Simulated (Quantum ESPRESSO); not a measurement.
# Bands by layer and vacuum level of bilayer T-SnBr2, part 4 of 8

How far below the vacuum do the levels of bilayer T-SnBr2 lie, and where along the normal do they sit?

Quantum ESPRESSO 7.5; DFT, PBEsol, plane waves, ultrasoft GBRV pseudopotentials, scalar-relativistic (the session's first sound run).

So far, gap on the k-mesh (eV): step 2 (the crystal that the slab is cut from) 1.83.

**6. Bands by layer**

The bands are solved at chosen points on the fixed potential, and their plane-wave coefficients give each state's share by layer.

The input, bands.in:

```
&control
  calculation = 'bands'
  prefix = 'pes'
  outdir = './tmp'
  pseudo_dir = './pp'
  verbosity = 'high'
/
&system
  ibrav = 0
  nat = 6
  ntyp = 2
  ecutwfc = 40.0
  ecutrho = 200.0
  occupations = 'smearing'
  nbnd = 40
  smearing = 'fd'
  degauss = 0.00147
/
&electrons
  conv_thr = 3.6e-08
  mixing_beta = 0.3
  electron_maxstep = 120
  mixing_mode = 'local-TF'
  diago_full_acc = .true.
/
ATOMIC_SPECIES
Br 79.9040 br_pbesol_v1.4.uspp.F.UPF
Sn 118.7100 sn_pbesol_v1.4.uspp.F.UPF
CELL_PARAMETERS angstrom
 4.329809940 0.000000000 0.000000000
 -2.164904970 3.749723650 0.000000000
 0.000000000 0.000000000 24.905508420
ATOMIC_POSITIONS crystal
Br 0.333333330 0.666666670 0.685465140
Sn 0.000000000 0.000000000 0.620422390
Br 0.666666670 0.333333330 0.555579300
Br 0.333333330 0.666666670 0.444420700
Sn 0.000000000 0.000000000 0.379577610
Br 0.666666670 0.333333330 0.314534860
K_POINTS crystal
48
 0.33333333 0.33333333 0.00000000 1
 0.31666667 0.31666667 0.00000000 1
 0.30000000 0.30000000 0.00000000 1
 0.28333333 0.28333333 0.00000000 1
 0.26666667 0.26666667 0.00000000 1
 0.25000000 0.25000000 0.00000000 1
 ! [... 40 more points ...]
 0.36666667 0.26666667 0.00000000 1
 0.35000000 0.30000000 0.00000000 1
```

The run is started by

```bash
$ OMP_NUM_THREADS=1 mpirun -n 4 pw.x -nk 4 -in bands.in > bands.out
```

Log:

```text
[banner, memory and clock lines left out]
Program PWSCF v.7.5 starts

          URL

     Atomic positions and unit cell read from directory:
     ./tmp/pes.save/

     Message from routine setup:
     using ibrav=0 with symmetry is DISCOURAGED, use correct ibrav instead

     G-vector sticks info

     bravais-lattice index     =            0
     lattice parameter (alat)  =       8.1822  a.u.
     unit-cell volume          =    2728.7271 (a.u.)^3
     number of atoms/cell      =            6
     number of atomic types    =            2
     number of electrons       =        56.00
     number of Kohn-Sham states=           40
     kinetic-energy cutoff     =      40.0000  Ry
     charge density cutoff     =     200.0000  Ry
     Exchange-correlation= SLA  PW   PSX  PSC
                           (   1   4  10   8   0   0   0)

     celldm(1)=   8.182155  celldm(2)=   0.000000  celldm(3)=   0.000000
     celldm(4)=   0.000000  celldm(5)=   0.000000  celldm(6)=   0.000000

     crystal axes: (cart. coord. in units of alat)
               a(1) = (   1.000000   0.000000   0.000000 )
               a(2) = (  -0.500000   0.866025   0.000000 )
               a(3) = (   0.000000   0.000000   5.752102 )

     reciprocal axes: (cart. coord. in units 2 pi/alat)
               b(1) = (  1.000000  0.577351 -0.000000 )
               b(2) = (  0.000000  1.154701  0.000000 )
               b(3) = (  0.000000 -0.000000  0.173849 )

     PseudoPot. # 1 for Br read from file:
     ./pp/br_pbesol_v1.4.uspp.F.UPF
     Pseudo is Ultrasoft + core correction, Zval =  7.0
     Generated by new atomic code, or converted to UPF format
     Using radial grid of  879 points,  6 beta functions with:
                l(1) =   0
                l(2) =   0
                l(3) =   1
                l(4) =   1
                l(5) =   2
                l(6) =   2
     Q(r) pseudized with  8 coefficients,  rinner =    1.200   1.200   1.200
                                                       1.200   1.200

     PseudoPot. # 2 for Sn read from file:
     ./pp/sn_pbesol_v1.4.uspp.F.UPF
     Pseudo is Ultrasoft + core correction, Zval = 14.0
     Generated by new atomic code, or converted to UPF format
     Using radial grid of  891 points,  6 beta functions with:
                l(1) =   0
                l(2) =   0
                l(3) =   1
                l(4) =   1
                l(5) =   2
                l(6) =   2
     Q(r) pseudized with  8 coefficients,  rinner =    1.350   1.350   1.350
                                                       1.350   1.350

     atomic species   valence    mass     pseudopotential
     Br                7.00    79.90400     Br( 1.00)
     Sn               14.00   118.71000     Sn( 1.00)

     12 Sym. Ops., with inversion, found

                                    s                        frac. trans.

      isym =  1     identity

 cryst.   s( 1) = (     1          0          0      )
                  (     0          1          0      )
                  (     0          0          1      )

 cart.    s( 1) = (  1.0000000  0.0000000  0.0000000 )
                  (  0.0000000  1.0000000  0.0000000 )
                  (  0.0000000  0.0000000  1.0000000 )

      isym =  2     180 deg rotation - cart. axis [1,0,0]

 cryst.   s( 2) = (     1          0          0      )
                  (    -1         -1          0      )
                  (     0          0         -1      )

 cart.    s( 2) = (  1.0000000  0.0000000  0.0000000 )
                  (  0.0000000 -1.0000000  0.0000000 )
                  (  0.0000000  0.0000000 -1.0000000 )

      isym =  3     120 deg rotation - cryst. axis [0,0,1]

 cryst.   s( 3) = (     0          1          0      )
                  (    -1         -1          0      )
                  (     0          0          1      )

 cart.    s( 3) = ( -0.5000000 -0.8660258  0.0000000 )
                  (  0.8660250 -0.5000000  0.0000000 )
                  (  0.0000000  0.0000000  1.0000000 )

      isym =  4     120 deg rotation - cryst. axis [0,0,-1]

 cryst.   s( 4) = (    -1         -1          0      )
                  (     1          0          0      )
                  (     0          0          1      )

 cart.    s( 4) = ( -0.5000000  0.8660258  0.0000000 )
                  ( -0.8660250 -0.5000000  0.0000000 )
                  (  0.0000000  0.0000000  1.0000000 )

      isym =  5     180 deg rotation - cryst. axis [0,1,0]

 cryst.   s( 5) = (    -1         -1          0      )
[...]
cart.    s( 5) = ( -0.5000000 -0.8660258  0.0000000 )
[...]
isym =  6     180 deg rotation - cryst. axis [1,1,0]

 cryst.   s( 6) = (     0          1          0      )
[...]
cart.    s( 6) = ( -0.5000000  0.8660258  0.0000000 )
[...]
isym =  7     inversion

 cryst.   s( 7) = (    -1          0          0      )
[...]
cart.    s( 7) = ( -1.0000000  0.0000000  0.0000000 )
[...]
isym =  8     inv. 180 deg rotation - cart. axis [1,0,0]

 cryst.   s( 8) = (    -1          0          0      )
[...]
cart.    s( 8) = ( -1.0000000  0.0000000  0.0000000 )
[...]
isym =  9     inv. 120 deg rotation - cryst. axis [0,0,1]

 cryst.   s( 9) = (     0         -1          0      )
[...]
cart.    s( 9) = (  0.5000000  0.8660258  0.0000000 )
[...]
isym = 10     inv. 120 deg rotation - cryst. axis [0,0,-1]

 cryst.   s(10) = (     1          1          0      )
[...]
cart.    s(10) = (  0.5000000 -0.8660258  0.0000000 )
[...]
isym = 11     inv. 180 deg rotation - cryst. axis [0,1,0]

 cryst.   s(11) = (     1          1          0      )
                  (     0         -1          0      )
                  (     0          0          1      )

 cart.    s(11) = (  0.5000000  0.8660258  0.0000000 )
                  (  0.8660250 -0.5000000  0.0000000 )
                  (  0.0000000  0.0000000  1.0000000 )

      isym = 12     inv. 180 deg rotation - cryst. axis [1,1,0]

 cryst.   s(12) = (     0         -1          0      )
                  (    -1          0          0      )
                  (     0          0          1      )

 cart.    s(12) = (  0.5000000 -0.8660258  0.0000000 )
                  ( -0.8660250 -0.5000000  0.0000000 )
                  (  0.0000000  0.0000000  1.0000000 )

   Cartesian axes

     site n.     atom                  positions (alat units)
         1        Br     tau(   1) = (  -0.0000000   0.5773500   3.9428654  )
[...]
6        Br     tau(   6) = (  0.6666667  0.3333333  0.3145349  )

     number of k points=    48  Fermi-Dirac smearing, width (Ry)=  0.0015
                       cart. coord. in units 2pi/alat
        k(    1) = (   0.3333333   0.5773505   0.0000000), wk =   0.0416667
        k(    2) = (   0.3166667   0.5484830   0.0000000), wk =   0.0416667
        k(    3) = (   0.3000000   0.5196155   0.0000000), wk =   0.0416667
        k(    4) = (   0.2833333   0.4907480   0.0000000), wk =   0.0416667
        k(    5) = (   0.2666667   0.4618804   0.0000000), wk =   0.0416667
        k(    6) = (   0.2500000   0.4330129   0.0000000), wk =   0.0416667
        k(    7) = (   0.2333333   0.4041454   0.0000000), wk =   0.0416667
        k(    8) = (   0.2166667   0.3752779   0.0000000), wk =   0.0416667
        k(    9) = (   0.2000000   0.3464103   0.0000000), wk =   0.0416667
        k(   10) = (   0.1833333   0.3175428   0.0000000), wk =   0.0416667
        k(   11) = (   0.1666667   0.2886753   0.0000000), wk =   0.0416667
        k(   12) = (   0.1500000   0.2598077   0.0000000), wk =   0.0416667
        k(   13) = (   0.1333333   0.2309402   0.0000000), wk =   0.0416667
        k(   14) = (   0.1166667   0.2020727   0.0000000), wk =   0.0416667
        k(   15) = (   0.1000000   0.1732052   0.0000000), wk =   0.0416667
        k(   16) = (   0.0833333   0.1443376   0.0000000), wk =   0.0416667
[...]
cryst. coord.
[...]
k(   41) = (   0.4666667   0.0666667   0.0000000), wk =   0.0416667
        k(   42) = (   0.4500000   0.1000000   0.0000000), wk =   0.0416667
        k(   43) = (   0.4333333   0.1333333   0.0000000), wk =   0.0416667
        k(   44) = (   0.4166667   0.1666667   0.0000000), wk =   0.0416667
        k(   45) = (   0.4000000   0.2000000   0.0000000), wk =   0.0416667
        k(   46) = (   0.3833333   0.2333333   0.0000000), wk =   0.0416667
        k(   47) = (   0.3666667   0.2666667   0.0000000), wk =   0.0416667
        k(   48) = (   0.3500000   0.3000000   0.0000000), wk =   0.0416667

     Dense  grid:   130459 G-vectors     FFT dimensions: (  40,  40, 216)

     Smooth grid:    93489 G-vectors     FFT dimensions: (  36,  36, 192)

     Dynamical RAM for                 wfc:       7.11 MB

     Dynamical RAM for     wfc (w. buffer):       7.11 MB

     Dynamical RAM for           str. fact:       3.98 MB

     Dynamical RAM for           local pot:       0.00 MB

     Dynamical RAM for          nlocal pot:      19.21 MB

     Dynamical RAM for                qrad:       2.27 MB

     Dynamical RAM for          rho,v,vnew:      13.88 MB

     Dynamical RAM for           G-vectors:       8.18 MB

     Dynamical RAM for          h,s,v(r/c):       0.29 MB

     Dynamical RAM for          <psi|beta>:       0.07 MB

     Dynamical RAM for                 psi:      14.23 MB

     Dynamical RAM for                hpsi:      14.23 MB

     Dynamical RAM for                spsi:      14.23 MB

     Dynamical RAM for      wfcinit/wfcrot:      14.27 MB

     Dynamical RAM for           addusdens:      96.05 MB

     The potential is recalculated from file :
     ./tmp/pes.save/charge-density

     negative rho (up, down):  9.938E-05 0.000E+00
     Starting wfcs are   34 randomized atomic wfcs +    6 random wfcs

     Band Structure Calculation
     Davidson diagonalization with overlap

     Computing kpt #:     1  of    12 on this pool

     Computing kpt #:     2  of    12 on this pool

     Computing kpt #:     3  of    12 on this pool

     Computing kpt #:     4  of    12 on this pool

     Computing kpt #:     5  of    12 on this pool

     Computing kpt #:     6  of    12 on this pool

     Computing kpt #:     7  of    12 on this pool

     Computing kpt #:     8  of    12 on this pool

     Computing kpt #:     9  of    12 on this pool
     c_bands:  1 eigenvalues not converged

     Computing kpt #:    10  of    12 on this pool

     Computing kpt #:    11  of    12 on this pool

     Computing kpt #:    12  of    12 on this pool

     ethr =  6.43E-11,  avg # of iterations =111.4

     End of band structure calculation

          k = 0.3333 0.5774 0.0000 ( 11700 PWs)   bands (ev):

   -21.9886 -21.9886 -21.9884 -21.9884 -21.9758 -21.9757 -21.9652 -21.9652
   -21.9652 -21.9652 -15.3132 -15.3132 -15.2601 -15.2601  -7.8281  -7.7756
    -4.9628  -4.9628  -4.6380  -4.6380  -4.5027  -4.2209  -3.3322  -3.3322
    -2.8450  -2.8450  -1.5709  -1.2179   2.4559   2.4559   2.8738   2.8738
     3.0411   3.1851   5.5664   6.2500   6.2500   6.4112   6.6028   6.6028

          k = 0.3167 0.5485 0.0000 ( 11688 PWs)   bands (ev):

   -21.9898 -21.9897 -21.9873 -21.9873 -21.9758 -21.9758 -21.9661 -21.9661
   -21.9644 -21.9643 -15.3260 -15.3085 -15.2583 -15.2582  -7.8260  -7.7754
    -4.9657  -4.9596  -4.6433  -4.6393  -4.4776  -4.1999  -3.3738  -3.2909
    -2.8615  -2.8317  -1.5695  -1.2267   2.4467   2.4516   2.8404   2.8668
     3.0475   3.1944   5.5361   6.0807   6.3470   6.3745   6.5559   6.7218

          k = 0.3000 0.5196 0.0000 ( 11664 PWs)   bands (ev):

   -21.9907 -21.9907 -21.9862 -21.9861 -21.9760 -21.9759 -21.9669 -21.9668
   -21.9635 -21.9635 -15.3451 -15.3131 -15.2554 -15.2515  -7.8188  -7.7735
    -4.9719  -4.9479  -4.6525  -4.6322  -4.4168  -4.1441  -3.4170  -3.2503
    -2.8764  -2.8239  -1.5646  -1.2498   2.4131   2.4494   2.7836   2.8200
     3.0605   3.2080   5.4819   5.9043   6.2334   6.3198   6.6365   6.7667

          k = 0.2833 0.4907 0.0000 ( 11670 PWs)   bands (ev):

   -21.9915 -21.9914 -21.9851 -21.9851 -21.9762 -21.9762 -21.9676 -21.9676
[...]
k = 0.2667 0.4619 0.0000 ( 11654 PWs)   bands (ev):

[...]
k = 0.2500 0.4330 0.0000 ( 11650 PWs)   bands (ev):

[...]
k = 0.2333 0.4041 0.0000 ( 11630 PWs)   bands (ev):

[...]
k = 0.2167 0.3753 0.0000 ( 11624 PWs)   bands (ev):

[...]
k = 0.2000 0.3464 0.0000 ( 11636 PWs)   bands (ev):

[...]
k = 0.1833 0.3175 0.0000 ( 11634 PWs)   bands (ev):

[...]
k = 0.1667 0.2887 0.0000 ( 11646 PWs)   bands (ev):

[...]
k = 0.1500 0.2598 0.0000 ( 11648 PWs)   bands (ev):

[...]
k = 0.1333 0.2309 0.0000 ( 11660 PWs)   bands (ev):

[...]
k = 0.1167 0.2021 0.0000 ( 11653 PWs)   bands (ev):

[...]
k = 0.1000 0.1732 0.0000 ( 11657 PWs)   bands (ev):

[...]
k = 0.0833 0.1443 0.0000 ( 11663 PWs)   bands (ev):

[...]
k = 0.4667 0.3464 0.0000 ( 11678 PWs)   bands (ev):

[...]
k = 0.4500 0.3753 0.0000 ( 11672 PWs)   bands (ev):

[...]
k = 0.4333 0.4041 0.0000 ( 11672 PWs)   bands (ev):

[...]
k = 0.4167 0.4330 0.0000 ( 11674 PWs)   bands (ev):

[...]
k = 0.4000 0.4619 0.0000 ( 11660 PWs)   bands (ev):

[...]
k = 0.3833 0.4907 0.0000 ( 11674 PWs)   bands (ev):

[...]
k = 0.3667 0.5196 0.0000 ( 11674 PWs)   bands (ev):

[...]
-5.0314  -4.8844  -4.7040  -4.6082  -4.3969  -4.1511  -3.3888  -3.2680
    -2.8864  -2.8208  -1.5696  -1.2613   2.3695   2.4692   2.7307   2.8865
     3.0570   3.2301   5.3384   6.0340   6.1561   6.4952   6.7236   6.8140

          k = 0.3500 0.5485 0.0000 ( 11698 PWs)   bands (ev):

   -21.9898 -21.9898 -21.9873 -21.9872 -21.9758 -21.9758 -21.9661 -21.9661
   -21.9643 -21.9643 -15.3250 -15.3085 -15.2586 -15.2584  -7.8264  -7.7758
    -4.9885  -4.9361  -4.6611  -4.6265  -4.4738  -4.2007  -3.3673  -3.2961
    -2.8633  -2.8306  -1.5701  -1.2282   2.4313   2.4644   2.8229   2.8850
     3.0469   3.1979   5.5096   6.1397   6.2660   6.4166   6.5924   6.7195

     XML data file, pseudopotentials, collected wavefunctions

                                        0.00s GPU  (    1331 calls)
```

Wall time 1.9 min (4 MPI ranks of AMD EPYC 9R14 (Zen 4), shared host).

A(k,E), total over k along the path and E. Zero: valence-band maximum.

Ten even steps from '0' (0.2 eV⁻¹) to '9' (7.5 eV⁻¹), each cell a mean:
```
000001112222222222222111111000
000000000001110000000111100000
111100000000000000001122221111
554333321000000011345444444455
344554334444444444421111112443
000112443222222222222222222100
000000012211011222211111000000
000000000022222100000000000000
000000000000000000000000000000
000000000000000000000000000000
111111111000000011110000001111
111122222222222222222222222211
111111111122222111111111111111
344444455679997655555555544443
333345566788788876544444433333
333444455321111344455555544333
665544321000000012222222234556
222110000000000000011222222222
000000000000000000000000000000
000000000000000000000000000000
000000001111111110000000000000
222222222211111222222222222222
```
Columns: k along the path (Å⁻¹) from 0 to 2.29; rows upwards: E (eV) from -6.61 to 6.17.

A(k,E), top over k along the path and E. Zero: valence-band maximum.

Values in eV⁻¹, 12 rows by 16 columns, each cell a mean:
```
0.08 0.11 0.17 0.25 0.42 0.50 0.53 0.52 0.49 0.42 0.40 0.44 0.47 0.40 0.23 0.08
0.77 0.64 0.55 0.38 0.19 0.13 0.13 0.13 0.15 0.26 0.59 0.83 0.89 0.84 0.75 0.77
0.98 1.10 1.16 1.15 1.09 1.13 1.15 1.15 1.13 1.09 0.81 0.57 0.51 0.68 0.97 0.97
0.09 0.11 0.17 0.38 0.65 0.58 0.39 0.48 0.62 0.56 0.50 0.46 0.45 0.33 0.13 0.09
0.05 0.06 0.06 0.07 0.09 0.20 0.37 0.29 0.12 0.09 0.07 0.07 0.06 0.06 0.05 0.05
0.31 0.29 0.28 0.26 0.22 0.17 0.15 0.16 0.19 0.22 0.19 0.13 0.11 0.14 0.24 0.30
0.35 0.37 0.41 0.45 0.52 0.59 0.62 0.61 0.56 0.51 0.51 0.54 0.55 0.52 0.42 0.35
0.89 0.90 0.98 1.17 1.38 1.80 2.04 1.95 1.58 1.22 1.09 1.06 1.06 1.00 0.93 0.90
0.91 1.00 1.09 1.09 0.96 0.55 0.30 0.39 0.77 1.07 1.05 0.98 0.97 0.99 0.96 0.91
0.73 0.65 0.46 0.24 0.11 0.07 0.07 0.07 0.09 0.18 0.38 0.51 0.53 0.56 0.66 0.74
0.09 0.08 0.08 0.07 0.08 0.08 0.09 0.08 0.08 0.08 0.08 0.08 0.09 0.09 0.09 0.09
0.44 0.46 0.51 0.56 0.58 0.58 0.58 0.58 0.58 0.57 0.53 0.48 0.44 0.44 0.44 0.44
```
Columns: k along the path (Å⁻¹) from 0 to 2.29; rows upwards: E (eV) from -6.61 to 6.17.

A(k,E), middle over k along the path and E. Zero: valence-band maximum.

Ten even steps from '0' (0.03 eV⁻¹) to '9' (2.97 eV⁻¹), each cell a mean:
```
000000000000000000111111111100
000000000000000000000111100000
111100000000000000000111111111
443322210000000001233332333344
223333222222222223211000011222
000012332111111111111122221000
000000012210001222111111000000
000000000012222100000000000000
000000000000000000000000000000
000000000000000000000000000000
111111111000000011110000001111
111122222222222222222222222211
111111111122222111111111111111
444444456678997665555555554444
333345566799999876543333333333
333444455421112444555555544333
655544431000000012332222234556
222211000000000000012222222222
000000000000000000000000000000
000000000000000000000000000000
000000000000000000000000000000
111111111110001111111111111111
```
Columns: k along the path (Å⁻¹) from 0 to 2.29; rows upwards: E (eV) from -6.61 to 6.17.

Peaks of A(k,E) at the labelled points: for each region the eleven nearest the zero at most, each over 6 % of that point's highest, and the highest may be left out; weight and spread sum the levels within three half widths or 0.3 eV, so near peaks share levels. Peaks of the spectral function, the first 40 of 76 rows:

```tsv
point	weight on	E (eV)	A (1/eV)	weight near the peak	rms spread of levels (eV)
K	total	-6.57	3.18	2	0.026
K	total	-3.69	4.638	5	0.188
K	total	-3.39	5.615	6	0.259
K	total	-2.11	3.936	4	0.244
K	total	-1.63	3.853	4	0.244
K	total	-0.33	2.176	2	0.177
K	total	-0.03	2.136	2	0.177
K	total	3.71	4.114	5	0.24
K	total	4.13	5.293	6	0.275
K	top	-6.57	1.227	0.774	0.026
K	top	-3.41	1.829	1.816	0.247
K	top	-2.11	1.283	1.208	0.242
K	top	-1.63	1.073	1.208	0.242
K	top	-0.33	0.683	0.616	0.176
K	top	-0.03	0.644	0.616	0.176
K	top	3.69	1.547	1.822	0.237
K	top	4.13	1.869	2.122	0.272
K	middle	-6.59	0.728	0.451	0.026
K	middle	-3.71	1.963	1.948	0.201
K	middle	-3.37	1.964	2.367	0.276
K	middle	-2.09	1.372	1.583	0.24
K	middle	-1.63	1.706	1.583	0.24
K	middle	-0.33	0.811	0.769	0.176
K	middle	-0.01	0.847	0.769	0.176
K	middle	3.71	1.022	1.355	0.243
K	middle	4.23	1.613	1.755	0.273
Γ	total	-6.09	2.966	2	0.06
Γ	total	-1.91	11.4	10	0.171
Γ	total	-1.05	2.625	2	0.289
Γ	total	-0.39	2.057	1	0
Γ	total	1.83	2.838	2	0.089
Γ	total	3.37	5.806	4	0.069
Γ	total	5.75	3.07	2	0.062
Γ	top	-6.09	1.162	0.787	0.06
Γ	top	-1.89	3.519	2.838	0.159
Γ	top	-1.05	0.936	0.773	0.289
Γ	top	-0.39	0.584	0.27	0
Γ	top	1.83	0.894	0.624	0.089
Γ	top	3.37	2.319	1.605	0.069
Γ	top	5.77	1.021	0.673	0.061
```

States with weight above 0.08 nearest the zero at K of the zone, within the window kept, -6.6 to 6.3 eV (levels that the program groups as degenerate share a row):

```tsv
E (eV)	weight, total	weight, top	weight, middle
-3.75	2.00	0.52	0.95
-3.42	2.00	0.74	0.52
-3.29	1.00	0.26	0.48
-3.00	1.00	0.29	0.42
-2.11	2.00	0.67	0.66
-1.63	2.00	0.54	0.93
-0.35	1.00	0.32	0.36
0.00	1.00	0.30	0.41
3.67	2.00	0.77	0.46
4.09	2.00	0.75	0.50
```

States with weight above 0.08 nearest the zero at Γ of the zone, within the window kept, -6.6 to 6.3 eV (levels that the program groups as degenerate share a row):

```tsv
E (eV)	weight, total	weight, top	weight, middle
-2.25	1.00	0.23	0.55
-2.09	2.00	0.20	1.60
-1.95	2.00	0.71	0.58
-1.88	2.00	0.91	0.18
-1.80	2.00	0.41	1.18
-1.62	1.00	0.38	0.24
-1.04	1.00	0.39	0.21
-0.39	1.00	0.27	0.46
1.73	1.00	0.32	0.36
1.91	1.00	0.31	0.39
```

States with weight above 0.08 nearest the zero at M of the zone, within the window kept, -6.6 to 6.3 eV (levels that the program groups as degenerate share a row):

```tsv
E (eV)	weight, total	weight, top	weight, middle
-2.90	1.00	0.26	0.49
-2.81	1.00	0.33	0.33
-2.49	1.00	0.36	0.28
-1.95	1.00	0.32	0.37
-1.92	1.00	0.30	0.40
-1.79	1.00	0.34	0.32
-1.71	1.00	0.24	0.51
-0.65	1.00	0.31	0.38
-0.53	1.00	0.31	0.38
2.73	1.00	0.35	0.30
```

[end of part 4 of 8]

[Logs are printed without paths, hosts, clocks, repeated set-up lines and the standing remarks that a program may print on its own settings, such as how far it seeks lower states.]

[Hosts, paths, dates, database ids (printed as entryN), source tags and the programs' standing remarks are cut or masked in the printed files.]

[Maps of the electrostatic potential energy from the unnamed code leave out the sawtooth potential of an applied field or a dipole correction, so their vacuum need not be flat; work functions include it.]
